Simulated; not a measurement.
# The vacancy V_S (site 2) in SrAl2S4 (Cccm) at charge +1, part 2 of 2

Wanted: the geometry of V_S (site 2) at charge +1 in SrAl2S4 (Cccm), and the states that it brings. We take a cell of 56 host atoms with 1 S taken out.

Plane-wave PAW DFT, PBEsol; relaxation and single points of a defect supercell at fixed charge in a uniform background.

So far: The starting structure; Relaxation, PBEsol.

## 3. Single point on the relaxed structure

Level of this step: plane-wave PAW DFT, PBEsol; single point of a charged defect supercell on the structure relaxed with PBEsol.

The relaxed structure is kept and the sampling changed to a 2×2×2 shifted mesh. This run also reports how far each state near the gap is spread, and the spin density at the nuclei.

The sampling is now a 2×2×2 shifted mesh.

qp1_M1.point/input.yaml reads:

```yaml
crystal:
  checkpoint: "../qp1_M1.relax.run"
  host: checkpoint
total_charge: 1
basis:
  ecutwfc: 420
  xc_grid: 2
hamiltonian:
  xc: pbesol
kpoints:
  mp_grid: { grid: [2, 2, 2], shift: [0.5, 0.5, 0.5] }
magnetization:
  spin_polarized: true
  initial_magnetization: 1
  spin_locking: { lock_magnetization: hard }
scf:
  occupations: { method: fermi_dirac, width: 0.01 }
  max_iter: 60
output:
  forces: true
  eigenvalues: true
  charged_corrections:
    epsilon: [5.15, 4.65, 4.64]
    static_epsilon: [9.32, 8.46, 7.92]
    defect_position: [0.419435, 0.419435, 0.830565]
  eigenstates: { localisation: true }
  populations: true
  efg: {}
  band_densities: [{ bands: [v1, v1] }, { bands: [c1, c1] }]
  write_density: true
  write_potential: true
  volumetric_format: npy
  elf: true
checkpoint:
  read: "../qp1_M1.relax.run"
  write: "../qp1_M1.point.run"
  compress: false
  write_wavefunctions: false
  write_every: 100000
```

The run is started by

```console
> dft run input.yaml --threads 4 --pin off --max-ram 6594MiB --backend cpu --events-out ev --progress --plain --runs-dir out
```

Numbers of over 12 decimals in the logs are rounded to 6 here.

Output:

```text
[...]
crystal.checkpoint: the structure is that of <dir>, a `relax` run, at its step 5: its result, under pbesol at a charge of 1 e; 55 atoms read, 0 with a starting moment; crystal.structure_sha256 for this input is
Sr: output.efg is read without spin–orbit coupling, which moves field gradients at and beside such atoms by some per cent and up to a factor of two; PAW files take it under magnetization.noncollinear and magnetization.spin_orbit
[...]
Crystal: 55 atoms, lattice volume = 1277.713 Å³
Basis set: ecut = 420 eV, 24919 PW (Γ), exchange–correlation on 200×162×160 points (8 copies of the dense FFT grid, shifted against one another)
Bands: 212, of which v1, the nominal top of the filled ones, is band 157 counted from 1 (156 counted from 0)
Symmetry: 1 space group operations
[...]
k-points: 4 of 8 (time reversal used)
[...]
Stability of the state it starts from, as read at its close in the collinear treatment: not read negative (Ritz values of 1 − χ₀K, real part plus size of imaginary part, from 1.1 to 1.5, by its mixing steps under no symmetry); [...]
Starting moments: Σ|m| = 1 μB on 55 of 55 sites; this step starts from the density that it was given
[...]
iter 1 solved again at ethr=9.91e-7 eV; its pass at ethr=3.10e-3 eV (dr2=3.10e-3 eV) is discarded
[...]
SCF iter   7: F=-63846.892267 eV  HF=-63846.892267 eV  |F-HF|=5.06e-9  |Δ(HF+E_count)|=   1.61e-7  Δρ=3.51e-7 (↑3.41e-7 ↓3.51e-7)  dr2=1.71e-8  dr2_m=3.77e-11  M=1.000 μB ∫|m|=1.035 μB  ethr=2.99e-11  ⟨swp⟩=9.0  Hψ=10182  notcnv=0
SCF 1 converged in 7 iterations: F = -63846.892267 eV  dr2 = 1.71e-8
[...]
SCF converged after 7 iterations
[...]
Magnetization: 1.0000 μB (157.0000 up, 156.0000 down)
Absolute magnetization: 1.0376 μB (∫|ρ↑−ρ↓|, with the PAW one-centre terms)
[...]
Per-site moments (μB) at R_I (Å): [(0.000757429, 1.258334), (0.000197534, 1.250890), (0.000760033, 1.258066), [... 52 left out ...]
Free energy (F): -63846.892267 eV
[...]
Internal energy: -63846.892267 eV  (E = F + TS)
E sigma→0 (E₀):  -63846.892267 eV
Fermi energy:    5.651839 (↑ 6.342112, ↓ 5.174622) eV
[...]
--- Forces (eV/Å), atoms counted from 1 ---
  atom   1  Sr    -0.00846017    -0.00201425    -0.00086975
  atom   2  Sr    -0.00455161     0.01252509    -0.00412561
  [... 3 atoms left out ...]
  atom   6  Sr    -0.00800647     0.00814840    -0.00769050
  [... 1 atom left out ...]
  atom   8  Sr     0.00771201    -0.00731583    -0.00790781
  [... 3 atoms left out ...]
  atom  12  Al     0.04521424    -0.00265269    -0.01030130
  [... 1 atom left out ...]
  atom  14  Al    -0.04749297     0.00088188    -0.01151738
  [... 13 atoms left out ...]
  atom  28  S     -0.03333170     0.01972584     0.00466236
  [... 1 atom left out ...]
  atom  30  S      0.03417008    -0.02326688     0.00426622
  [... 1 atom left out ...]
  atom  32  S      0.00463346     0.02307152     0.01649239
  [... 15 atoms left out ...]
  atom  48  S     -0.00021564    -0.00061523     0.02516937
  atom  49  S     -0.03965271    -0.00092811    -0.00558438
  [... 2 atoms left out ...]
  atom  52  S      0.03981995     0.00191147    -0.00404346
  [... 3 atoms left out ...]
  max |Σ_I F_I| component: 9.35e-6 eV/Å
--- PAW observables at the nuclei: V_zz in 10²¹ V/m², potentials from the cell's mean, atoms counted from 1 ---
  [... 10 lines on atoms farther from the defect left out ...]
  atom   6  Sr V_zz =    +4.859317   η = 0.6536   by run symmetry: allowed
            electrostatic potential = -5505.950882 V   contact ρ = 400380.789023 e/Å³   contact ρ_s (e/Å³): all electrons -0.005619, valence -0.005540
  [... 2 lines on atoms farther from the defect left out ...]
  atom   8  Sr V_zz =    +4.863941   η = 0.6501   by run symmetry: allowed
[...]
atom  12  Al V_zz =    +3.737486   η = 0.5113   by run symmetry: allowed
[...]
atom  14  Al V_zz =    +3.751985   η = 0.5108   by run symmetry: allowed
[...]
atom  28  S  V_zz =    +5.287514   η = 0.9453   by run symmetry: allowed
[...]
atom  30  S  V_zz =    +5.287456   η = 0.9463   by run symmetry: allowed
[...]
atom  32  S  V_zz =    -5.174931   η = 0.4433   by run symmetry: allowed
[...]
atom  48  S  V_zz =    -7.026888   η = 0.3037   by run symmetry: allowed
[...]
atom  49  S  V_zz =    -5.217050   η = 0.5392   by run symmetry: allowed
[...]
atom  52  S  V_zz =    -5.221254   η = 0.5404   by run symmetry: allowed
[...]
F Makov-Payne    = n/a  (the rows are of the electrons' constant alone; dft place-levels tells what screens the charge)
[...]
--- Band table (eV; the first three rows and the last of 8) ---
[...]
[... further k-points left out ...]
--- Löwdin populations: 55 sites ---
  site symbol       q [e]    m [muB]
     0     Sr      8.3201     0.0010
     1     Sr      8.3176     0.0019
  [... 3 atoms left out ...]
     5     Sr      8.3142     0.0046
  [... 1 atom left out ...]
     7     Sr      8.3141     0.0046
  [... 3 atoms left out ...]
    11     Al      2.5498     0.3188
  [... 1 atom left out ...]
    13     Al      2.5492     0.3177
  [... 13 atoms left out ...]
    27      S      6.5319     0.0286
  [... 1 atom left out ...]
    29      S      6.5319     0.0286
  [... 1 atom left out ...]
    31      S      6.5641     0.0052
  [... 15 atoms left out ...]
    47      S      6.4743     0.1507
    48      S      6.5742     0.0015
  [... 2 atoms left out ...]
    51      S      6.5743     0.0015
  [... 3 atoms left out ...]
  spilling = 0.012339 (of n_electrons = 313.000000)
--- Band densities, each state counted as filled ---
  window                                       electrons  max residual (eV)  cut levels
  bands: [v1, v1]                    1.000000 + 1.000000             3.8e-4           0
  bands: [c1, c1]                    1.000000 + 1.000000             2.6e-4           0
```

Elapsed: 2.6 min, on 4 threads of Arm Neoverse V2, shared host; peak memory 5.2 GiB.

Under PBEsol at a 2×2×2 shifted mesh the largest force component on this structure is 0.05 eV/Å.

From eigenstates.tsv, first k-point; energies on the run's zero. The participation number counts the atoms that a state is spread over, of 55; bands count from 0.

```csv
spin,band,energy (eV),occupation,participation,largest share on,share
down,150,3.884,1.00,24.6,S51,0.08
down,151,3.970,1.00,18.9,S54,0.10
down,152,4.069,1.00,21.2,S47,0.11
down,153,4.093,1.00,27.4,S53,0.09
down,154,4.190,1.00,22.9,S44,0.07
down,155,4.223,1.00,20.8,S34,0.07
down,156,6.088,0.00,6.3,Al12,0.26
down,157,7.952,0.00,9.6,Al14,0.22
down,158,8.293,0.00,43.1,Sr6,0.05
down,159,8.391,0.00,43.1,Sr7,0.05
down,160,8.407,0.00,37.9,Sr8,0.06
up,151,3.955,1.00,18.5,S54,0.10
up,152,4.062,1.00,20.4,S47,0.12
up,153,4.086,1.00,27.8,S53,0.09
up,154,4.188,1.00,22.8,S44,0.07
up,155,4.221,1.00,20.8,S34,0.07
up,156,5.173,1.00,6.4,Al12,0.25
up,157,7.491,0.00,6.9,Al14,0.26
up,158,8.257,0.00,39.4,Al12,0.06
up,159,8.347,0.00,32.9,Al14,0.07
up,160,8.364,0.00,43.8,Sr7,0.05
up,161,8.443,0.00,45.0,Al15,0.04
```

Under PBEsol at the first k-point of a 2×2×2 shifted mesh, the highest filled state is spin up, spread over 6 of 55 atoms, and the lowest empty one, 0.91 eV above it, is spin down, spread over 6 of 55 atoms.

Valence electrons by atom (Löwdin), nearest atoms first, with the excess over far atoms of the same element, which can also hold differences between inequivalent host sites (the log counts sites from 0):

```csv
atom,distance from the centre (Å),electrons,excess
Al14,2.38,2.549,0.103
Al12,2.39,2.550,0.104
Sr6,3.25,8.314,-0.006
Sr8,3.25,8.314,-0.006
S49,3.41,6.574,0.011
S52,3.42,6.574,0.011
S48,3.55,6.474,-0.089
S30,3.68,6.532,-0.032
```

The largest moments in the atoms' spheres: S48 0.09, Al12 0.05, Al14 0.05, S28 0.02, S30 0.02, S25 0.01 μB.

Contact couplings A = (2/3) μ0 ge μB gN μN ρs / (2S h), for each element's most abundant magnetic isotope:

```csv
atom,isotope,distance from the centre (Å),contact spin density (e/Å³),A (MHz)
Al12,27Al,2.39,0.976,168.5
Al14,27Al,2.38,0.968,167.3
S48,33S,3.55,0.153,7.8
Al19,27Al,5.61,0.0241,4.2
Al24,27Al,5.62,0.0241,4.2
S31,33S,3.88,0.0630,3.2
S25,33S,3.87,0.0628,3.2
S32,33S,3.83,0.0613,3.1
S26,33S,3.84,0.0608,3.1
S28,33S,3.69,0.0549,2.8
```

Spin density in the ac plane at fractional y = 0.417, through the centre, with atoms of Sr and Al and S within 0.45 Å of it.

Ten even steps from '0' (-0.001 e/Å³) to '9' (0.090 e/Å³), each cell a mean:
```
00000000000000000000000000000000000000000
00000000000000001110000000000000000000000
00000000000000011222110000000000000000000
00000000000000011234321000000000000000000
00000000000000001245653100000000000000000
00000000000000001235786310000000000000000
00000000000000000124799620000000000000000
00000000000000000012478520000000000000000
00000000000000000000134300000000000000000
00000000000000000000001100000000000000000
00000000000000000000000000000000000000000
00000000000000000000000000000000000000000
00000000000000000000000000000000000000000
00000000000000000000000000000000000000000
00000000000000000000000000000000000000000
00000000000000000000000000000000000000000
00000000000000000000000000000000000000000
00000000000000000000000000000000000000000
00000000000000000000000000000000000000000
00000000000000000000000000000000000000000
00000000000000000000000000000000000000000
00000000000000000000000000000000000000000
00000000000000000000000000000000000000000
00000000000000000000000000000000000000000
```
Columns run along a (14.7 Å), rows up along c (11.9 Å). Atoms in or near the plane, at fractional coordinates: Sr at (0.88, 0.12), Sr at (0.88, 0.62), Al at (0.62, 0.12), Al at (0.63, 0.61), Al at (0.13, 0.13), Al at (0.13, 0.63), S at (0.92, 0.33), S at (0.92, 0.83), S at (0.42, 0.33).

ELF in the ac plane at fractional y = 0.417, through the centre, with atoms of Sr and Al and S within 0.45 Å of it. It is the smooth field of the valence electrons, not physical close to the nuclei.

Ten even steps from '0' (0.00) to '9' (0.94), each cell a mean:
```
26888886310000000000147888863100146642100
03799998731000012320025889886200378998630
10379999863000025774212589998510279977885
51015799874100026898631136898730159951377
74100135653100015899974101355410015995258
87411000111000002699997410001001211379888
88523321000000000258998632110004787314788
66301564210000000014787312332103898862135
12100267531000000001354100244211688787200
13431136531000000000145410034320158888610
35777533321000000000146774113321003688610
37888863110001221000146888742110001123200
26888886300035676310037888874100146642100
03799998620158898862015889986300268998631
10379999841158986887301489998620279977885
51015799851027982158630036898730158961377
75100135541004897337852001245410015995248
87411000110000489888874100000001211389878
88522321000000035788986322210004786314788
66301564210000001245774113432104898861135
22100266531000000001232001454211687787201
13431136542100000000123200255320168888500
35777533432100000000135774223310004788510
37888863211000000000146888632100001123200
```
Columns run along a (14.7 Å), rows up along c (11.9 Å). Atoms in or near the plane, at fractional coordinates: Sr at (0.88, 0.12), Sr at (0.88, 0.62), Al at (0.62, 0.12), Al at (0.63, 0.61), Al at (0.13, 0.13), Al at (0.13, 0.63), S at (0.92, 0.33), S at (0.92, 0.83), S at (0.42, 0.33).

Electrostatic potential energy in the ac plane at fractional y = 0.417, through the centre, with atoms of Sr and Al and S within 0.45 Å of it. With pseudopotentials it is smooth inside the atoms' cores, unlike the true potential.

Values in eV, 13 rows by 16 columns, each cell a mean:
```
  8 -10  -5   8   9  10   9   9   9   1   3   9   9   5   4   7
  9   6  -2   7   9   9   9   9   9   7   3   9  10  -3 -25  -3
  5   9   9   9   9   9   9   9   8   9   9   8   6   6 -18 -23
 -1  -3   7  10   9   9   9   8   1   0   7   7  -4  -9   4   0
  1 -11  -5   8  10  10  10   9  -1 -10  -4   7  -4 -31 -15   6
  7  -1  -6   6  10  10  10  10   7  -5 -10   3   6 -10 -19   2
  6  -5   3   8   9   9  10  10   8   2   2   6   9   7   4   5
  9  -3  -6   8   9  -1  -9   7   9   2   0   8   9   0 -10   6
  8   9   7   8   9   1 -26 -15   8   9   7   8   9   2 -26 -16
  2   5   9  10   9   9  -3 -15   3   7   9   7   2   4  -4 -16
 -2 -10   1   9  10   9  10   7  -5  -8   4   7 -10 -24  -2   7
  5  -8  -9   6  10  10  10  10   2  -8  -7   7   1 -26 -22   5
  7   2   1   6   9  10  10  10   8   2  -2   6   8   2  -6   4
```
Columns run along a (14.7 Å; values clipped at the 3rd and 97th percentile), rows up along c (11.9 Å). Atoms in or near the plane, at fractional coordinates: Sr at (0.88, 0.12), Sr at (0.88, 0.62), Al at (0.62, 0.12), Al at (0.63, 0.61), Al at (0.13, 0.13), Al at (0.13, 0.63), S at (0.92, 0.33), S at (0.92, 0.83), S at (0.42, 0.33).

From the caveats of place-levels on the PBEsol run of this state at a 2×2×2 shifted mesh, each cut to its opening words:

- charge +1 (1 μB): how wide its charge is, is not read beside other atoms or cores, and a band state would take no correction
- charge +1 (1 μB): its displacements don't fall off away from the defect: farther atoms stand 0.029 Å off the host's places

## 4. Outcome

```
charge                                                                 : +1
total moment                                                           : 1.00 μB, locked in the input
energy gained in the first finished relaxation of this state as set up : 1.20 eV, from the randomly displaced start
largest displacement from the ideal sites                              : 0.15 Å
atoms nearest to the centre                                            : Al 2.38, Al 2.39, Sr 3.25, Sr 3.25, S 3.41, S 3.42 Å
highest filled state at the first k-point                              : spin up, spread over 6 of 55 atoms
lowest empty state at the first k-point                                : 0.91 eV above it, spin down, spread over 6 of 55 atoms
largest contact hyperfine coupling                                     : 169 MHz (27Al, Al12)
```

In words: At charge +1 the cell relaxes by 1.20 eV from its start (a figure that depends in part on that start) in its first finished relaxation; after the last one (PBEsol) atoms stand up to 0.15 Å from the ideal sites; at the first k-point the highest filled state is spread over 6 of 55 atoms and the lowest empty one lies 0.91 eV above it. place-levels (PBEsol) holds charge +1 at 1 μB, and puts (+2/+1) at 1.45 eV (no change of the lowest state) and (+1/0) at 1.08 eV (no change of the lowest state) above the valence top, with a gap of 3.80 eV. The energy fell by 1.197 eV from the randomly displaced start; against the sites as typed, Al14 ends farthest off, by 0.15 Å, once the mean shift is taken out. Limits: PBEsol makes the gap too small and tends to spread out bound carriers.

[Logs are printed without paths, hosts, clocks, repeated set-up lines and the standing remarks that a program may print on its own settings, such as how far it seeks lower states.]

[Hosts, paths, dates, database ids (printed as entryN), source tags and the programs' standing remarks are cut or masked in the printed files.]

[A defect's name tells the site on which it was built; relaxed atoms can leave that site.]

[For some hosts the program warned that the k-mesh of the response run may be too coarse for force constants and the static dielectric constant; such warnings are not shown here.]
